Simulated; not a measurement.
# InSe (model structure): what the settings do to the optical spectrum

How far do the settings move the optical read-outs of InSe (model structure)? The cell was made here by substitution or stacking, whether or not such a phase is known.

Method: DFT, PBE, plane-wave PAW, default files, scalar-relativistic, independent-particle optical response without local fields.

This is a report of a sequence of runs, with most program output left out.

### 1. Starting point

The cell holds 4 atoms: 2 In and 2 Se. Its edges and angles: a = 6.963 Å, b = 4.020 Å, c = 34.062 Å, α = 90.0°, β = 90.0°, γ = 30.0°. All Ga replaced by In in a single layer of GaSe. Vacuum lies along c. The height across the vacuum is the one that the program set for its solve, not the one typed.

### 2. Relaxation

The structure was built or cut out here, so it is relaxed before any spectrum is computed.

This step: DFT, PBE, plane-wave PAW, default files, scalar-relativistic, relaxation.

Contents of input.yaml:

```yaml
crystal:
  lattice:
    - [6.96341682, 0.0, 0.0]
    - [3.48170841, 2.01016529, 0.0]
    - [0.0, 0.0, 20.7757]
  atoms:
    - { symbol: In, position: [0.66666667, 0.0, 0.43990464] }
    - { symbol: In, position: [0.66666667, 0.0, 0.56009536] }
    - { symbol: Se, position: [0.0, 0.0, 0.37651637] }
    - { symbol: Se, position: [0.0, 0.0, 0.62348363] }
  periodic: [true, true, false]
kpoints:
  mp_grid: { grid: [13, 13, 1] }
scf:
  occupations: { method: fermi_dirac, width: 0.05 }
hamiltonian:
  xc: pbe
  pseudopotentials: { kind: paw }
output:
  forces: true
  stress: true
relax:
  f_tol: 0.02
  max_steps: 50
  cell: {}
```

The run is started by

```console
> dft run input.yaml --threads 4 --pin off --max-ram 8192MiB --backend cpu --events-out ev --progress --plain --runs-dir out
```

It took 44 s on 4 threads of Intel Xeon Platinum 8259CL at 2.50GHz (Skylake/Cascade Lake), shared host; peak memory 1.1 GiB; 2.7 min of CPU time.

With the open boundary the program solves in a cell lengthened to 34.1 Å along the normal; volumes below are of that cell.

The steps of the relaxation:

```
step  energy less that of the first step (eV)  largest force component (eV/Å)  volume (Å³)
   1                                   0.0000                          2.6683       476.78
   2                                  -0.3512                          0.5311       484.32
   3                                  -0.3697                          0.0955       487.11
   4                                  -0.3744                          0.0319       490.63
   5                                  -0.3748                          0.0006       492.07
  6*                                  -0.3754                          0.0007       492.07
```

Relaxation steps marked * repeat the geometry before them on a plane-wave basis chosen anew for their cell, so energy and pressure can jump there.

The run keeps the 12 symmetry operations that it works with, so distortions that break them were not tested.

```
cell as run  before  after  change
      a (Å)   6.963  7.074  +1.6 %
      b (Å)   4.020  4.084  +1.6 %
```

The atoms that moved most (Å, along periodic axes as changes of fractional coordinates times the final cell, across vacuum about the mean position):

```
atom     dx     dy      dz  length
 In2  0.000  0.000   0.164   0.164
 In1  0.000  0.000  -0.164   0.164
 Se3  0.000  0.000  -0.122   0.122
 Se4  0.000  0.000   0.122   0.122
```

The relaxed structure:

```cif
data_structure
_symmetry_space_group_name_H-M 'P 1'
_symmetry_Int_Tables_number 1
_cell_length_a 7.0742
_cell_length_b 4.0843
_cell_length_c 34.0618
_cell_angle_alpha 90.000
_cell_angle_beta 90.000
_cell_angle_gamma 30.000
_cell_volume 492.07
loop_
_atom_site_label
_atom_site_type_symbol
_atom_site_fract_x
_atom_site_fract_y
_atom_site_fract_z
_atom_site_occupancy
In1 In 0.66667 0.00000 0.26350 1
In2 In 0.66667 0.00000 0.34644 1
Se3 Se 0.00000 0.00000 0.22608 1
Se4 Se 0.00000 0.00000 0.38386 1
```

The relaxation ends with a largest force component of 7.2e-4 eV/Å.

### 3. Spectrum

With the density converged, the vertical transitions are summed over the zone.

This step: DFT, PBE, plane-wave PAW, default files, scalar-relativistic, independent-particle optical response without local fields.

Contents of input.yaml:

```yaml
crystal:
  lattice:
    - [7.0741549538, 0.0, 0.0]
    - [3.5370774769, 2.0421326334, 0.0]
    - [0.0, 0.0, 20.37]
  atoms:
    - { symbol: In, position: [0.6666666667, 0.0, 0.4306633401] }
    - { symbol: In, position: [0.6666666667, 0.0, 0.5693366599] }
    - { symbol: Se, position: [0.0, 0.0, 0.3680777748] }
    - { symbol: Se, position: [0.0, 0.0, 0.6319222252] }
kpoints:
  mp_grid: { grid: [13, 13, 1] }
scf:
  occupations: { method: fixed }
hamiltonian:
  xc: pbe
  pseudopotentials: { kind: paw }
output:
  optics:
    e_range: [0, 10]
    de: 0.05
    sigma: 0.1
    nscf_kmesh: { grid: [24, 24, 1] }
    bands: { spectra_wanted_up_to: 10 }
```

Elapsed: 88 s, on 4 threads; peak memory 1.9 GiB.

This step gave:

```
static polarisability along x                         : 5.099 Å
onset (0.5 % absorbance, or the direct gap if higher) : 1.855 eV
strongest absorbance peak                             : 4.190 eV
peak absorbance                                       : 24.89 %
least direct gap on the mesh                          : 1.470 eV
bands summed                                          : 63
spectra valid up to                                   : 14.84 eV
program's estimate of the k-sum error in Im epsilon   : 0.76 %
electrons in the f-sum                                : 20.47
```

The absorbance of the free sheet, E ∥ x or y has structure finer than the step of the table below, so its rows give means over 0.25 eV, whole bins alone (the curve runs from 0 to 10 eV). Peaks (eV: height): 4.200: 24.9, 5.050: 16.7, 6.100: 21.4, 8.950: 9.56.

Table of absorbance of the free sheet, E ∥ x or y by photon energy; means over each step:

photon energy (eV), absorbance of the free sheet, E ∥ x or y (%) and a bar:
```
     1.50        0.0 
     1.75        0.1 
     2.00        2.1 ###
     2.25        2.7 ###
     2.50        2.6 ###
     2.75        4.1 #####
     3.00        7.1 #########
     3.25        9.8 ############
     3.50       16.3 #####################
     3.75       23.2 ##############################
     4.00       23.6 ##############################
     4.25       22.8 #############################
     4.50       17.0 ######################
     4.75       13.1 #################
     5.00       15.3 ###################
     5.25       13.4 #################
     5.50       13.6 #################
     5.75       16.7 #####################
     6.00       19.1 ########################
     6.25       17.4 ######################
     6.50       15.3 ####################
     6.75       13.9 ##################
     7.00       10.5 #############
     7.25        8.9 ###########
     7.50        8.4 ###########
     7.75        8.8 ###########
     8.00        8.4 ###########
     8.25        6.6 ########
     8.50        5.5 #######
     8.75        7.0 #########
     9.00        8.3 ###########
     9.25        6.6 ########
     9.50        7.9 ##########
     9.75        7.0 #########
```

### 4. Line width, 0.3 eV

Only the lines' width or shape changes, not the transitions.

Edit input.yaml of step 3 so:

```diff
@@ -21,3 +21,3 @@
     de: 0.05
-    sigma: 0.1
+    sigma: 0.3
     nscf_kmesh: { grid: [24, 24, 1] }
```

Wall time 92 s (4 threads); peak memory 1.9 GiB; 5.7 min of CPU time.

Numbers from this step:

```
static polarisability along x                         : 5.113 Å
onset (0.5 % absorbance, or the direct gap if higher) : 1.746 eV
strongest absorbance peak                             : 3.996 eV
peak absorbance                                       : 23.29 %
bands summed                                          : 66
spectra valid up to                                   : 15.06 eV
program's estimate of the k-sum error in Im epsilon   : 0.27 %
electrons in the f-sum                                : 20.83
```

The absorbance of the free sheet has structure finer than the step of the table below, so its rows give means over 0.5 eV, whole bins alone (the curve runs from 0 to 10 eV). Peaks (eV: height): base run 4.20: 24.9, 5.05: 16.7, 6.10: 21.4, 8.95: 9.56; line width, 0.3 eV 4.00: 23.3, 6.05: 18.2.

The runs together. Absorbance of the free sheet against photon energy; means over each step:

```
photon energy (eV)  base run (%)  line width, 0.3 eV (%)
               1.0             0                  1.7e-4
               1.5       0.00122                   0.119
               2.0          1.80                    1.62
               2.5          2.72                    3.14
               3.0          6.99                    7.19
               3.5          16.7                    16.5
               4.0          23.7                    22.8
               4.5          17.2                    18.0
               5.0          14.4                    14.4
               5.5          13.9                    14.7
               6.0          18.5                    17.7
               6.5          15.5                    15.6
               7.0          10.6                    11.1
               7.5          8.50                    8.72
               8.0          8.30                    7.98
               8.5          5.77                    6.41
               9.0          7.70                    7.44
               9.5          7.59                    7.27
```

The static polarisability goes from 5.10 to 5.11 Å, the least direct gap stays at 1.47 eV, the onset goes from 1.86 to 1.75 eV and the strongest peak goes from 4.19 to 4.00 eV, at about the same cost.

### 5. Functional PBEsol

Another local or semilocal functional on the same cell shows how much of the result is the choice of functional.

This step: DFT, PBEsol, plane-wave PAW, default files, scalar-relativistic, independent-particle optical response without local fields.

Edit input.yaml of step 4 so:

```diff
@@ -15,3 +15,3 @@
 hamiltonian:
-  xc: pbe
+  xc: pbesol
   pseudopotentials: { kind: paw }
@@ -21,3 +21,3 @@
     de: 0.05
-    sigma: 0.3
+    sigma: 0.1
     nscf_kmesh: { grid: [24, 24, 1] }
```

It took 89 s on 4 threads; peak memory 1.9 GiB; 5.5 min of CPU time.

Numbers from this step:

* static polarisability along x: 5.258 Å
* onset (0.5 % absorbance, or the direct gap if higher): 1.802 eV
* strongest absorbance peak: 3.828 eV
* peak absorbance: 25.12 %
* least direct gap on the mesh: 1.414 eV
* bands summed: 63
* spectra valid up to: 14.84 eV
* program's estimate of the k-sum error in Im epsilon: 0.77 %
* electrons in the f-sum: 20.51

The absorbance of the free sheet has structure finer than the step of the table below, so its rows give means over 0.25 eV, whole bins alone (the curve runs from 0 to 10 eV). Peaks (eV: height): base run 4.200: 24.9, 5.050: 16.7, 6.100: 21.4, 8.950: 9.56; functional PBEsol 3.850: 25.0, 5.050: 16.9, 6.050: 21.5, 8.900: 9.47.

The runs together. Absorbance of the free sheet against photon energy; means over each step:

```
photon energy (eV)  base run (%)  functional PBEsol (%)
              1.50             0                 1.6e-4
              1.75         0.146                  0.391
              2.00          2.11                   2.45
              2.25          2.66                   2.64
              2.50          2.62                   2.66
              2.75          4.07                   5.01
              3.00          7.11                   7.52
              3.25          9.76                   10.7
              3.50          16.3                   18.1
              3.75          23.2                   24.1
              4.00          23.6                   23.6
              4.25          22.8                   21.8
              4.50          17.0                   16.3
              4.75          13.1                   12.9
              5.00          15.3                   15.7
              5.25          13.4                   12.8
              5.50          13.6                   14.9
              5.75          16.7                   17.0
              6.00          19.1                   19.8
              6.25          17.4                   16.9
              6.50          15.3                   14.8
              6.75          13.9                   12.8
              7.00          10.5                   9.94
              7.25          8.89                   8.76
              7.50          8.35                   8.10
              7.75          8.85                   8.67
              8.00          8.41                   8.02
              8.25          6.58                   6.36
              8.50          5.46                   5.51
              8.75          7.00                   7.49
              9.00          8.33                   7.73
              9.25          6.60                   6.47
              9.50          7.92                   7.74
              9.75          7.01                   7.03
```

The static polarisability goes from 5.10 to 5.26 Å, the least direct gap goes from 1.47 to 1.41 eV, the onset goes from 1.86 to 1.80 eV and the strongest peak goes from 4.19 to 3.83 eV, at about the same cost.

### 6. The ladder

Times are for 4 threads of Intel Xeon Platinum 8259CL at 2.50GHz (Skylake/Cascade Lake), shared host. Results by setting:

```
no.                 run  static polarisability along x (Å)  strongest absorbance peak (eV)  onset (0.5 % absorbance, or the direct gap if higher) (eV)  least direct gap on the mesh (eV)  time  memory (GiB)
  1            spectrum                              5.099                           4.190                                                       1.855                              1.470  88 s           1.9
  2  line width, 0.3 eV                              5.113                           3.996                                                       1.746                              1.470  92 s           1.9
  3   functional PBEsol                              5.258                           3.828                                                       1.802                              1.414  89 s           1.9
```

### 7. Outcome

```json
{
 "static polarisability along x": "5.10 Å",
 "onset (0.5 % absorbance, or the direct gap if higher)": "1.86 eV",
 "strongest absorbance peak": "4.19 eV",
 "peak absorbance": "24.9 %"
}
```

The static polarisability moves most in “functional PBEsol” (+3 %). It changes by under 1 % in “line width, 0.3 eV”. In the base run the highest peak of the absorbance is 24.9 % of normally incident light, at 4.19 eV (E ∥ x, up to 10 eV). Across the runs of step 6 the static polarisability along x runs from 5.10 Å (spectrum) to 5.26 Å (functional PBEsol). Excitons and phonon-assisted transitions are missing, and so are local fields; PBE gaps are as a rule too small, which pulls the onset down and the polarisability up. In the base run ε includes the program's bounded estimate of what the bands above those summed add. Spin-orbit coupling is left out although heavy atoms are present. In the base run the cell is 20.4 Å high, and the in-plane polarisability is (ε − 1) times that height over 4π; a run in another cell uses its own height. Besides steps told in other documents, this task had 2 steps that the program refused or didn't finish and 1 step that ran out of time; those not told in a step above aren't shown.

[Logs are printed without paths, hosts, clocks, repeated set-up lines and the standing remarks that a program may print on its own settings, such as how far it seeks lower states.]

[Hosts, paths, dates, database ids (printed as entryN), source tags and the programs' standing remarks are cut or masked in the printed files.]
